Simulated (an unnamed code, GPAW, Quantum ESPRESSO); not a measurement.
# Sr2MgAl3: valence-band photoemission

Wanted: projected DOS of Sr2MgAl3, weighted into photoemission and X-ray emission spectra, at several levels of theory.

Method: DFT, LDA, plane-wave PAW, default files, scalar-relativistic, in the first sound run; inputs show where later runs differ, in the unnamed code, Quantum ESPRESSO 7.5 and GPAW 26.7.0.

## 1. The starting structure

It takes space group P6_3/mmc (No. 194, hexagonal). The conventional cell has a = 6.370 Å, b = 6.370 Å, c = 10.140 Å, α = 90.00°, β = 90.00°, γ = 120.00°. Nearest to Sr lie 9 Al at 3.64 to 3.72 Å and 3 Mg at 3.73 Å and 4 Sr at 3.86 to 3.87 Å. Nearest to Al lie 2 Mg at 3.13 Å and 4 Al at 3.18 to 3.19 Å and 6 Sr at 3.64 to 3.72 Å. Mg has 6 Al at 3.13 Å and 6 Sr at 3.73 Å nearest. Farther neighbours are not listed.

## 2. Self-consistent run, DOS and bands

The base run gives the projected DOS, from which the spectra are built. The DOS is taken on a denser mesh than the density.

Contents of input.yaml:

```yaml
crystal:
  lattice:
    - [6.3699, 0.0, 0.0]
    - [-3.18495, 5.5164952196, 0.0]
    - [0.0, 0.0, 10.14]
  atoms:
    - { symbol: Sr, position: [0.6666666667, 0.3333333333, 0.94038] }
    - { symbol: Sr, position: [0.3333333333, 0.6666666667, 0.44038] }
    - { symbol: Sr, position: [0.6666666667, 0.3333333333, 0.55962] }
    - { symbol: Sr, position: [0.3333333333, 0.6666666667, 0.05962] }
    - { symbol: Al, position: [0.6672, 0.8336, 0.75] }
    - { symbol: Al, position: [0.8336, 0.1664, 0.25] }
    - { symbol: Al, position: [0.1664, 0.3328, 0.75] }
    - { symbol: Al, position: [0.3328, 0.1664, 0.25] }
    - { symbol: Al, position: [0.1664, 0.8336, 0.75] }
    - { symbol: Al, position: [0.8336, 0.6672, 0.25] }
    - { symbol: Mg, position: [0.0, 0.0, 0.5] }
    - { symbol: Mg, position: [0.0, 0.0, 0.0] }
kpoints:
  mp_grid: { grid: [6, 6, 4] }
  band_path:
    path:
      - [[0.0, 0.0, 0.0], [0.5, 0.0, 0.0], [0.333333, 0.333333, 0.0], [0.0, 0.0, 0.0], [0.0, 0.0, 0.5], [0.5, 0.0, 0.5], [0.333333, 0.333333, 0.5], [0.0, 0.0, 0.5]]
      - [[0.5, 0.0, 0.5], [0.5, 0.0, 0.0]]
      - [[0.333333, 0.333333, 0.5], [0.333333, 0.333333, 0.0]]
    npoints: 10
scf:
  occupations: { method: fermi_dirac, width: 0.05 }
  n_extra_bands: 28
hamiltonian:
  xc: lda
  pseudopotentials: { kind: paw }
output:
  forces: true
  stress: true
  dos:
    projected: true
    de: 0.05
    e_range: [-30, 12]
    nscf_kmesh: { grid: [12, 12, 6] }
  fatbands: true
```

On the command line:

```console
> dft run input.yaml --threads 4 --pin off --max-ram 12288MiB --backend cpu --events-out ev --progress --plain --runs-dir out
```

Numbers of over 12 decimals in the logs are rounded to 6 here.

Output:

```text
scf.n_extra_bands = 28 over 39 filled bands (N_el = 78.0): the run solves 67 bands
Engine: dft, aarch64-unknown-linux-gnu
Pseudopotentials: kind: paw
Pseudopotential: Sr, paw, valence charge 10, recommended cutoff 420 eV (normal), Sr.paw
Pseudopotential: Al, paw, valence charge 3, recommended cutoff 420 eV (normal), Al.paw
Pseudopotential: Mg, paw, valence charge 10, recommended cutoff 420 eV (normal), Mg.paw
Functional definition: SPW92
  exchange = slater_x
  correlation = pw_c
Crystal: 12 atoms, lattice volume = 356.315 Å³
Basis set: ecut = 420 eV, 6957 PW (Γ)
Bands: 67, of which v1, the nominal top of the filled ones, is band 39 counted from 1 (38 counted from 0)
Symmetry: 24 space group operations
Space group: P63/mmc (ITA 194), of the structure as read, at distance tolerance 7.1e-5 Å
k-points: 21 of 144
Non-local potential: Sr, projectors of the file, l = 0: 3, l = 1: 2, l = 2: 2
Non-local potential: Al, projectors of the file, l = 0: 2, l = 1: 2, l = 2: 1
Non-local potential: Mg, projectors of the file, l = 0: 3, l = 1: 2, l = 2: 1
PAW form: soft (Blöchl's): semilocal exchange-correlation on the pseudo side does not see the compensation charge
PAW frozen core: Sr, regenerated for the run's functional, and the local potential with it (the file was generated under x = pbe(κ = 0.804, μ = 0.219515), c = pbe(β = 0.066725))
PAW frozen core: Al, regenerated for the run's functional, and the local potential with it (the file was generated under x = pbe(κ = 0.804, μ = 0.219515), c = pbe(β = 0.066725))
PAW frozen core: Mg, regenerated for the run's functional, and the local potential with it (the file was generated under x = pbe(κ = 0.804, μ = 0.219515), c = pbe(β = 0.066725))
PAW one-centre angular grid: Sr, 110 points (default); XC on 64 Gauss nodes
PAW one-centre angular grid: Al, 110 points (default); XC on 64 Gauss nodes
PAW one-centre angular grid: Mg, 110 points (default); XC on 64 Gauss nodes
Initial density: superposition of atomic densities (neutral atoms: chi_scale 0, normalization atom), corrected by the library's trained network
Initial wavefunctions: pseudopotential atomic-orbital guess
Functional: x = slater, c = lda
SCF iter   1: F=—  HF=-20658.663335 eV  |F-HF|=—  |Δ(HF+E_count)|=         —  Δρ=4.17e-3  dr2=4.43e-2  ethr=1.77e-3  ⟨swp⟩=8.6  Hψ=8094  notcnv=0  defer=176
preconditioner: auto → Kerker (q_TF=auto, 2.118 Å⁻¹)  [metal: Δε(μ)=0.010 eV  Ē_g=5.736 eV  σ=0.050 eV  W_gap=0.05  n_scr=54 (ndim 8)  ℏωp=10.8 eV  f_vac=0.000  D(μ)=9.86/eV (n_scr^D=66)]
SCF iter   2: F=—  HF=-20658.657258 eV  |F-HF|=—  |Δ(HF+E_count)|=   6.08e-3  Δρ=2.25e-3  dr2=1.90e-2  ethr=5.68e-5  ⟨swp⟩=2.1  Hψ=2416  notcnv=0  defer=272
SCF iter   3: F=—  HF=-20658.654693 eV  |F-HF|=—  |Δ(HF+E_count)|=   2.57e-3  Δρ=5.85e-4  dr2=2.18e-3  ethr=2.44e-5  ⟨swp⟩=1.5  Hψ=1302  notcnv=0  defer=272
SCF iter   4: F=—  HF=-20658.654387 eV  |F-HF|=—  |Δ(HF+E_count)|=   3.05e-4  Δρ=1.08e-4  dr2=6.53e-5  ethr=2.80e-6  ⟨swp⟩=2.0  Hψ=1229  notcnv=0  defer=272
SCF iter   5: F=—  HF=-20658.654335 eV  |F-HF|=—  |Δ(HF+E_count)|=   5.25e-5  Δρ=2.05e-5  dr2=2.76e-6  ethr=8.37e-8  ⟨swp⟩=2.9  Hψ=2073  notcnv=0  defer=272
SCF iter   6: F=-20658.654334 eV  HF=-20658.654334 eV  |F-HF|=3.51e-8  |Δ(HF+E_count)|=   5.87e-7  Δρ=4.23e-6  dr2=8.70e-8  ethr=1.28e-10  ⟨swp⟩=15.0  Hψ=10284  notcnv=0
SCF 1 converged in 6 iterations: F = -20658.654334 eV  dr2 = 8.70e-8
  greatest PAW one-centre occupation: 1.000 electrons in one spin orbital (limit 2), on the Mg atom at site 10 (counted from 0), in its partial waves of l = 1
NSCF: frozen V_eff on 93 k-points
NSCF: frozen V_eff on 76 k-points
SCF converged after 6 iterations
Free energy (F): -20658.654334 eV
Harris-Foulkes:  -20658.654334 eV  (|F-HF|=3.51e-8)
Internal energy: -20658.575304 eV  (E = F + TS)
E sigma→0 (E₀):  -20658.614819 eV
Entropy (-TS):   -0.079030 eV (-6.586 meV/atom)
Fermi energy:    5.463295 eV
--- Per-component energies (eV) ---
  E_band       = -1179.050552
  E_kinetic    = 1238.111772
  E_local      = -6656.548348  (includes V_loc(G=0)·N_el)
  E_nonlocal   = 1082.275760
  E_hartree    = 2142.669851
  E_xc         = -961.509090
  E_vxc        = -874.165849  (∫ρ·V_xc dr)
  E_paw        = -13588.964558  (= ΣΔE_a)
  E_vpaw       = -254.073159  (= ΣTr[D̂ρ^β])
  E_aug_tail   = -0.000023  (compensation charges beyond the density's cutoff)
  E_ewald      = -3916.422468
  E_core_change = 1.811800  (= ΣΔE_core)
  E_smearing   = -0.079030  (= −TS)
  E_closure    = -0.000000  (closes the sum)
  Σ components = -20658.654334   (vs F -20658.654334, Δ=0.00e0)
--- Forces (eV/Å), atoms counted from 1 ---
  atom   1  Sr    -0.00000000    -0.00000000    -0.15783068
  atom   2  Sr     0.00000000     0.00000000    -0.15783068
  atom   3  Sr    -0.00000000    -0.00000000     0.15783068
  atom   4  Sr     0.00000000     0.00000000     0.15783068
  atom   5  Al    -0.11372021    -0.06565639     0.00000000
  atom   6  Al    -0.11372021     0.06565639     0.00000000
  atom   7  Al    -0.00000000     0.13131279     0.00000000
  atom   8  Al     0.11372021     0.06565639     0.00000000
  atom   9  Al     0.11372021    -0.06565639     0.00000000
  atom  10  Al     0.00000000    -0.13131279     0.00000000
  atom  11  Mg    -0.00000000    -0.00000000     0.00000000
  atom  12  Mg     0.00000000    -0.00000000    -0.00000000
  max |Σ_I F_I| component: 4.19e-17 eV/Å
--- Stress (GPa, compression-positive) ---
       -6.292793      -0.000000       0.000000
       -0.000000      -6.292793       0.000000
        0.000000       0.000000      -7.070289
  P = ⅓ Tr σ = -6.5520 GPa (-65.520 kbar)
--- Band table (eV; the first three rows and the last of 21) ---
  k-point 0: bands = [... 35 lower, 4.1935, 4.4612, 4.4612, 4.7796, 4.7796, 5.0940, 6.1310, 6.1310, ... 24 higher]
  k-point 1: bands = [... 35 lower, 4.2095, 4.4079, 4.4079, 4.9712, 4.9712, 5.7961, 5.9022, 5.9022, ... 24 higher]
  k-point 2: bands = [... 35 lower, 4.3035, 4.3035, 4.3035, 5.4170, 5.4170, 5.4170, 5.4170, 5.9462, ... 24 higher]
  k-point 20: bands = [... 35 lower, 4.6158, 5.1380, 5.1380, 5.1826, 5.1826, 5.7496, 5.7496, 7.2226, ... 24 higher]
```

The job ended after 64 s (4 threads of Arm Neoverse V2, shared host; peak memory 1.4 GiB).

This step gave:

| Property | Result |
| --- | --- |
| free energy | -20658.6543 eV |
| energy at zero smearing | -20658.6148 eV |
| smearing term TS | 0.07903 eV |
| Fermi energy | 5.463 eV |
| symmetry operations | 24 |
| pressure | -6.552 GPa |
| zero of energy | Fermi level |
| share of occupied states in no projected shell | 0.032 of the occupied states in the window |
| DOS at the Fermi level | 9.788 states/eV/cell |

The electronic bands at the labelled points (eV, zero at the Fermi level; # counts the bands kept):

| point | #13 | #14 | #15 | #16 | #17 | #18 | #19 | #20 |
| --- | --- | --- | --- | --- | --- | --- | --- | --- |
| Γ | -1.00 | -1.00 | -0.68 | -0.68 | -0.37 | 0.67 | 0.67 | 0.76 |
| halfway | -0.59 | -0.54 | -0.37 | -0.36 | 0.04 | 0.06 | 0.75 | 1.47 |
| M | -0.39 | 0.22 | 0.41 | 0.81 | 0.90 | 0.96 | 1.04 | 1.16 |
| halfway | -0.09 | -0.04 | 0.26 | 0.41 | 0.57 | 0.79 | 0.91 | 1.06 |
| K | -0.48 | -0.37 | 0.16 | 0.16 | 0.37 | 0.37 | 0.47 | 1.23 |
| halfway | -0.96 | -0.68 | -0.01 | 0.08 | 0.09 | 0.24 | 0.66 | 1.72 |
| Γ | -1.00 | -1.00 | -0.68 | -0.68 | -0.37 | 0.67 | 0.67 | 0.76 |
| halfway | -1.05 | -1.05 | -0.49 | -0.49 | 0.34 | 0.44 | 0.44 | 0.51 |
| A | -1.16 | -1.16 | -0.04 | -0.04 | -0.04 | -0.04 | 0.48 | 0.48 |
| halfway | -0.61 | -0.61 | -0.28 | -0.28 | 0.15 | 0.15 | 1.06 | 1.06 |
| L | -0.06 | -0.06 | 0.58 | 0.58 | 0.80 | 0.80 | 1.50 | 1.50 |
| halfway | -0.41 | -0.41 | 0.32 | 0.32 | 0.61 | 0.61 | 1.47 | 1.47 |
| H | -0.32 | -0.32 | -0.28 | -0.28 | 0.29 | 0.29 | 1.76 | 1.76 |
| halfway | -0.53 | -0.53 | -0.12 | -0.12 | 0.25 | 0.25 | 1.18 | 1.18 |
| A | -1.16 | -1.16 | -0.04 | -0.04 | -0.04 | -0.04 | 0.48 | 0.48 |
| jump to L | -0.06 | -0.06 | 0.58 | 0.58 | 0.80 | 0.80 | 1.50 | 1.50 |
| halfway | -0.30 | 0.27 | 0.39 | 0.74 | 0.85 | 0.95 | 1.32 | 1.34 |
| M | -0.39 | 0.22 | 0.41 | 0.81 | 0.90 | 0.96 | 1.04 | 1.16 |
| jump to H | -0.32 | -0.32 | -0.28 | -0.28 | 0.29 | 0.29 | 1.76 | 1.76 |
| halfway | -0.34 | -0.33 | -0.33 | -0.26 | 0.42 | 0.42 | 1.13 | 1.47 |
| K | -0.48 | -0.37 | 0.16 | 0.16 | 0.37 | 0.37 | 0.47 | 1.23 |

Of the projections kept (Sr s, Al s, Al p, Mg s, not projected), the largest for each band there; the rest of the weight can lie on other orbitals:

| point | #13 | #14 | #15 | #16 | #17 | #18 | #19 | #20 |
| --- | --- | --- | --- | --- | --- | --- | --- | --- |
| Γ | Al p 0.95 | Al p 0.95 | Al p 0.76 | Al p 0.76 | Al s 0.32 | Al p 0.68 | Al p 0.68 | Sr s 0.66 |
| M | Al p 0.81 | Mg s 0.56 | Al p 0.66 | not projected 0.57 | Al p 0.77 | Sr s 0.49 | Al p 0.78 | not projected 0.50 |
| K | Al p 0.74 | Al p 0.81 | Al p 0.77 | Al p 0.77 | Al s 0.43 | Al s 0.43 | Mg s 0.48 | not projected 0.66 |
| Γ | Al p 0.95 | Al p 0.95 | Al p 0.76 | Al p 0.76 | Al s 0.32 | Al p 0.68 | Al p 0.68 | Sr s 0.66 |
| A | Al p 0.93 | Al p 0.93 | Al p 0.70 | Al p 0.70 | Al p 0.70 | Al p 0.70 | Sr s 0.36 | Sr s 0.36 |
| L | Al p 0.74 | Al p 0.74 | not projected 0.33 | not projected 0.33 | Al p 0.66 | Al p 0.66 | Al p 0.57 | Al p 0.57 |

The DOS has structure finer than the step of the table below, so its rows give means over 1 eV, whole bins alone (the curve runs from -19.4 to 4.72 eV). Peaks (eV: height): total -17.9: 94.5, -17.7: 94.7, 4.2: 15.6; Al 3p -1.2: 7.66, -0.8: 6.40, -0.6: 6.95, 0.0: 6.66; Al 3s -6.2: 3.07, -5.2: 2.28, -3.3: 4.88, 3.0: 1.12; Sr 5s -1.8: 1.10, 1.3: 1.21, 1.7: 1.65, 1.9: 1.37; Sr 4d* 2.8: 6.33, 3.0: 6.29, 3.6: 7.06, 4.2: 7.40.

* holds the states left over by the projection beside any projected weight of its own, shared among the starred shells. The DOS by E, zero at the Fermi level; means over each step; 7 of 9 lines; values in states/eV/cell:

| E (eV) | total | Al 3p | Al 3s | Sr 5s | Sr 4d* | Mg 3s | Mg 3p* |
| --- | --- | --- | --- | --- | --- | --- | --- |
| -18 | 24.0 | 0.203 | 0.0212 | 0.0400 | 0 | 0.0139 | 7.0e-6 |
| -17 | 0 | 0 | 0 | 0 | 0 | 0 | 0 |
| -16 | 0 | 0 | 0 | 0 | 0 | 0 | 0 |
| -15 | 0 | 0 | 0 | 0 | 0 | 0 | 0 |
| -14 | 0 | 0 | 0 | 0 | 0 | 0 | 0 |
| -13 | 0 | 0 | 0 | 0 | 0 | 0 | 0 |
| -12 | 0 | 0 | 0 | 0 | 0 | 0 | 0 |
| -11 | 0 | 0 | 0 | 0 | 0 | 0 | 0 |
| -10 | 0 | 0 | 0 | 0 | 0 | 0 | 0 |
| -9 | 0 | 0 | 0 | 0 | 0 | 0 | 0 |
| -8 | 0 | 0 | 0 | 0 | 0 | 0 | 0 |
| -7 | 0.831 | 0.0695 | 0.471 | 0.194 | 8.2e-4 | 0.0905 | 4.2e-4 |
| -6 | 3.17 | 0.684 | 1.97 | 0.216 | 0.00891 | 0.249 | 0.00456 |
| -5 | 2.72 | 0.989 | 1.40 | 0.207 | 0.0149 | 0.0785 | 0.00750 |
| -4 | 2.82 | 1.09 | 1.24 | 0.262 | 0.0344 | 0.146 | 0.0172 |
| -3 | 4.59 | 1.65 | 2.07 | 0.212 | 0.102 | 0.473 | 0.0509 |
| -2 | 4.47 | 3.02 | 0.397 | 0.557 | 0.115 | 0.290 | 0.0575 |
| -1 | 7.46 | 5.47 | 0.535 | 0.568 | 0.441 | 0.156 | 0.221 |
| 0 | 7.66 | 4.77 | 0.637 | 0.438 | 0.991 | 0.295 | 0.496 |
| 1 | 6.69 | 2.50 | 0.558 | 0.729 | 1.66 | 0.402 | 0.830 |
| 2 | 10.8 | 1.94 | 0.757 | 1.03 | 4.47 | 0.349 | 2.23 |
| 3 | 9.92 | 1.64 | 0.745 | 0.589 | 4.46 | 0.246 | 2.23 |
| 4 | 11.8 | 1.99 | 0.518 | 0.555 | 5.60 | 0.295 | 2.80 |

Sums over each group's atoms; a table of it gives point samples, which can step over narrow peaks. The DOS of the group by E, zero at the Fermi level; values in states/eV:

| E (eV) | Al5: Al 3p | Al5: Al 3s | Sr1: Sr 5s | Mg11: Mg 3s | Sr1: Sr 5p | Sr1: Sr 4p |
| --- | --- | --- | --- | --- | --- | --- |
| -18 | 0.395 | 0.0438 | 0.0225 | 0.0272 | 0 | 46.4 |
| -16 | 0 | 0 | 0 | 0 | 0 | 0 |
| -14 | 0 | 0 | 0 | 0 | 0 | 0 |
| -12 | 0 | 0 | 0 | 0 | 0 | 0 |
| -10 | 0 | 0 | 0 | 0 | 0 | 0 |
| -8 | 0 | 0 | 0 | 0 | 0 | 0 |
| -6 | 1.06 | 2.72 | 0.191 | 0.349 | 0.0424 | 0 |
| -4 | 0.756 | 0.805 | 0.172 | 0.122 | 0.0118 | 0 |
| -2 | 3.07 | 0.402 | 0.636 | 0.275 | 0.0320 | 0 |
| 0 | 5.07 | 0.669 | 0.441 | 0.342 | 0.0332 | 0 |
| 2 | 1.86 | 0.710 | 0.890 | 0.314 | 0.00900 | 0 |
| 4 | 2.10 | 0.577 | 0.573 | 0.303 | 0.00460 | 0 |

Simulated valence spectra by photon energy, shown to 13 eV, since a deeper line would dwarf them at some energies; the 100 % can be that line's tail at the edge; this run's widths, added to any smearing of the DOS itself: Gaussian 0.6 eV, Lorentzian 0.05 eV plus 0.05 an eV of depth. The intensity by binding energy, zero at the Fermi level; values in % of the maximum within 13 eV:

| binding energy (eV) | 21.2 eV | 60 eV | 1486.7 eV | 5414.7 eV | 8047.8 eV |
| --- | --- | --- | --- | --- | --- |
| -1 | 1.09 | 1.52 | 2.30 | 2.19 | 2.06 |
| 0 | 61.5 | 50.0 | 29.3 | 22.5 | 22.6 |
| 1 | 67.8 | 96.2 | 48.8 | 42.5 | 44.3 |
| 2 | 28.2 | 58.9 | 37.3 | 38.8 | 41.5 |
| 3 | 41.9 | 72.0 | 75.3 | 74.2 | 73.8 |
| 4 | 24.0 | 47.5 | 50.8 | 51.8 | 52.2 |
| 5 | 22.4 | 48.3 | 53.6 | 54.6 | 54.6 |
| 6 | 26.9 | 53.9 | 66.6 | 68.3 | 68.1 |
| 7 | 8.75 | 17.0 | 25.7 | 27.9 | 28.3 |
| 8 | 1.12 | 2.76 | 7.70 | 7.74 | 7.24 |
| 9 | 0.481 | 1.68 | 7.41 | 7.30 | 6.62 |
| 10 | 0.284 | 1.51 | 8.70 | 8.52 | 7.63 |
| 11 | 0.191 | 1.64 | 11.1 | 10.8 | 9.63 |
| 12 | - | 2.02 | 15.0 | 14.6 | 13.0 |

Maxima picked by a test of local sharpness, so broad peaks and shoulders can be missing; peaks within 0.45 eV of a curve's cut are left out. Valence peaks, by row:

| photon energy (eV) | binding energy (eV) | height (% of the maximum within 13 eV) | main shell | its share (%) |
| --- | --- | --- | --- | --- |
| 21.2 | 6.15 | 27.83 | Al 3s | 81.19 |
| 21.2 | 5 | 22.5 | Al 3s | 77.89 |
| 21.2 | 3.3 | 53.21 | Al 3s | 59.66 |
| 21.2 | 0.4 | 100 | Sr 4d* | 82.96 |
| 60 | 17.75 | 215.3 | Sr 4p | 99.03 |
| 60 | 6.1 | 55.32 | Al 3s | 75.16 |
| 60 | 5 | 48.46 | Al 3s | 66.53 |
| 60 | 3.35 | 93.81 | Al 3s | 62.6 |
| 60 | 0.7 | 100 | Al 3p | 79.57 |
| 1487 | 17.75 | 1801 | Sr 4p | 99.94 |
| 1487 | 6.15 | 69.3 | Al 3s | 81.45 |
| 1487 | 5.05 | 53.88 | Al 3s | 81.41 |
| 1487 | 3.35 | 100 | Al 3s | 79.74 |
| 1487 | 0.6 | 51.04 | Al 3s | 34.27 |
| 5415 | 17.75 | 1754 | Sr 4p | 99.93 |
| 5415 | 6.15 | 71.6 | Al 3s | 78.8 |
| 5415 | 5.05 | 54.99 | Al 3s | 79.74 |
| 5415 | 3.35 | 100 | Al 3s | 79.72 |
| 5415 | 1.6 | 46.13 | Sr 5s | 44.25 |
| 8048 | 17.75 | 1555 | Sr 4p | 99.91 |
| 8048 | 6.2 | 71.73 | Al 3s | 76.46 |
| 8048 | 5.05 | 55.1 | Al 3s | 78.1 |
| 8048 | 3.35 | 100 | Al 3s | 78.23 |
| 8048 | 1.65 | 49.48 | Sr 5s | 51.78 |

The intensity has structure finer than the step of the table below, so its rows give means over 1 eV, whole bins alone (the curve runs from -19.4 to 1.43 eV). Peaks (eV: height): Al K-beta -0.8: 100.0; Al K-beta, E along x -3.5: 33.7, -1.0: 81.5; Al K-beta, E along y -3.5: 33.7, -1.0: 81.5; Al K-beta, E along z -0.6: 143; Al L2,3 -6.1: 68.5, -3.4: 99.3.

Shapes are the site's partial DOS without matrix elements, which overweights lines from ligand s bands. The intensity by emission energy less the core level's binding energy, zero at the Fermi level; means over each step; values in % of the unpolarised maximum:

| emission energy less the core level's binding energy (eV) | Al K-beta | Al K-beta, E along x | Al K-beta, E along y | Al K-beta, E along z | Al L2,3 | Mg L2,3 |
| --- | --- | --- | --- | --- | --- | --- |
| -18 | 1.71 | 1.46 | 1.46 | 2.20 | 0.419 | 1.40 |
| -17 | 1.04 | 0.895 | 0.895 | 1.32 | 0.228 | 0.658 |
| -16 | 0.408 | 0.367 | 0.367 | 0.486 | 0.118 | 0.195 |
| -15 | 0.285 | 0.268 | 0.268 | 0.314 | 0.117 | 0.135 |
| -14 | 0.269 | 0.263 | 0.263 | 0.278 | 0.137 | 0.131 |
| -13 | 0.292 | 0.293 | 0.293 | 0.286 | 0.171 | 0.150 |
| -12 | 0.344 | 0.353 | 0.353 | 0.321 | 0.225 | 0.189 |
| -11 | 0.430 | 0.453 | 0.453 | 0.379 | 0.317 | 0.259 |
| -10 | 0.573 | 0.623 | 0.623 | 0.468 | 0.485 | 0.392 |
| -9 | 0.839 | 0.951 | 0.951 | 0.608 | 0.866 | 0.703 |
| -8 | 1.49 | 1.81 | 1.81 | 0.844 | 2.29 | 1.98 |
| -7 | 4.68 | 6.33 | 6.33 | 1.37 | 21.8 | 20.7 |
| -6 | 12.7 | 17.8 | 17.8 | 2.39 | 58.0 | 41.4 |
| -5 | 18.2 | 24.9 | 24.9 | 4.72 | 46.4 | 18.2 |
| -4 | 25.1 | 27.6 | 27.6 | 20.1 | 50.4 | 34.9 |
| -3 | 34.0 | 26.6 | 26.6 | 48.8 | 63.5 | 85.5 |
| -2 | 58.1 | 49.2 | 49.2 | 75.8 | 16.3 | 58.1 |
| -1 | 94.4 | 77.1 | 77.1 | 128 | 19.7 | 34.1 |
| 0 | 53.8 | 37.9 | 37.9 | 78.8 | 11.2 | 16.2 |

Sums over each group's atoms; left-over states aren't shared out by site. Site centres, by row:

| group | element | shell | occupied states | centre of occupied part (eV) | centre up to the window's top (eV) |
| --- | --- | --- | --- | --- | --- |
| Sr1 | Sr | 5s | 2.461 | -3.143 | -0.0554 |
| Sr1 | Sr | 4p | 23.72 | -17.77 | -17.77 |
| Sr1 | Sr | 5p | 0.2269 | -2.817 | -2.068 |
| Al5 | Al | 3s | 8.408 | -4.201 | -2.494 |
| Al5 | Al | 3p | 15.82 | -2.152 | -0.4531 |
| Mg11 | Mg | 3s | 1.573 | -3.519 | -0.6976 |

Window up to 4.7 eV. Shell moments, by row:

| element | shell | occupied states an atom | centre of occupied part (eV) | rms width of occupied part (eV) | centre up to the window's top (eV) | rms width up to the window's top (eV) |
| --- | --- | --- | --- | --- | --- | --- |
| Sr | 5s | 0.6151 | -3.143 | 2.802 | -0.0554 | 3.377 |
| Sr | 4p | 5.929 | -17.77 | 0.08478 | -17.77 | 0.08478 |
| Sr | 5p | 0.05673 | -2.817 | 1.975 | -2.068 | 2.501 |
| Al | 3s | 1.401 | -4.201 | 1.883 | -2.494 | 3.342 |
| Al | 3p | 2.637 | -2.152 | 2.421 | -0.4531 | 2.938 |
| Mg | 3s | 0.7867 | -3.519 | 2.297 | -0.6976 | 3.4 |
| Mg | 3p* | 0.288 | -1.117 | 1.186 | 2.728 | 1.533 |
| Sr | 4d* | 0.2875 | -1.115 | 1.182 | 2.728 | 1.532 |

Recipe: projected DOS times atomic cross section and asymmetry factor (linear light, 10° from the polarisation), occupied states only, Fermi edge at 300 K, a Lorentzian width of 0.05 eV growing by 0.05 eV per eV of binding energy, and a resolution of 0.6 eV. Curves are cut 10 eV under the photon energy, above any shell that the free atom's threshold puts out of reach, or at the lower edge of the window: 11.2 eV at 21.2 eV, 19.4 eV at 60 eV, 19.4 eV at 1486.7 eV, 19.4 eV at 5414.7 eV and 19.4 eV at 8047.8 eV. A star in tables and legends marks shells that hold the states left over by the projection (3.2 % of the filled ones), a stand-in for orbitals that the files don't project on. Matrix elements of the solid and inelastic losses aren't modelled, nor non-dipole terms, which matter above 3 keV.

How the area divides among the shells (%):

| shell | 21.2 eV | 60 eV | 1486.7 eV | 5414.7 eV | 8047.8 eV |
| --- | --- | --- | --- | --- | --- |
| Sr 5s | 2.0 | 1.3 | 1.0 | 2.1 | 2.9 |
| Sr 4p | 0.0 | 45.8 | 89.6 | 89.5 | 88.1 |
| Al 3s | 36.2 | 22.9 | 7.2 | 7.4 | 8.1 |
| Al 3p | 8.0 | 26.8 | 1.0 | 0.2 | 0.2 |
| Mg 3s | 5.4 | 2.3 | 0.7 | 0.7 | 0.7 |
| Sr 4d* | 47.6 | 0.4 | 0.5 | 0.1 | 0.1 |

Cross sections used, in Mb an electron:

| shell | 21.2 eV | 60 eV | 1486.7 eV | 5414.7 eV | 8047.8 eV |
| --- | --- | --- | --- | --- | --- |
| Sr 5s | 0.031 | 0.020 | 1.6e-4 | 1.2e-5 | 5.2e-6 |
| Sr 4p | - | 0.13 | 0.0018 | 7.3e-5 | 2.3e-5 |
| Al 3s | 0.15 | 0.11 | 3.5e-4 | 1.3e-5 | 4.3e-6 |
| Al 3p | 0.070 | 0.084 | 4.0e-5 | 4.4e-7 | 1.0e-7 |
| Mg 3s | 0.12 | 0.058 | 1.8e-4 | 6.3e-6 | 2.0e-6 |
| Sr 4d* | 2.5 | 0.017 | 2.4e-4 | 2.6e-6 | 5.6e-7 |

At this lattice the functional leaves a pressure of -6.6 GPa, which narrows the bands against the functional's own equilibrium. At the Fermi level the DOS is 9.79 states/eV a cell.

(Part 1 of 8 ends here.)

[Logs are printed without paths, hosts, clocks, repeated set-up lines and the standing remarks that a program may print on its own settings, such as how far it seeks lower states.]

[Hosts, paths, dates, database ids (printed as entryN), source tags and the programs' standing remarks are cut or masked in the printed files.]

[Maps of the electrostatic potential energy from the unnamed code leave out the sawtooth potential of an applied field or a dipole correction, so their vacuum need not be flat; work functions include it.]

[Peak lists hold at most the 14 tallest peaks of each spectrum; further lines can be left out.]
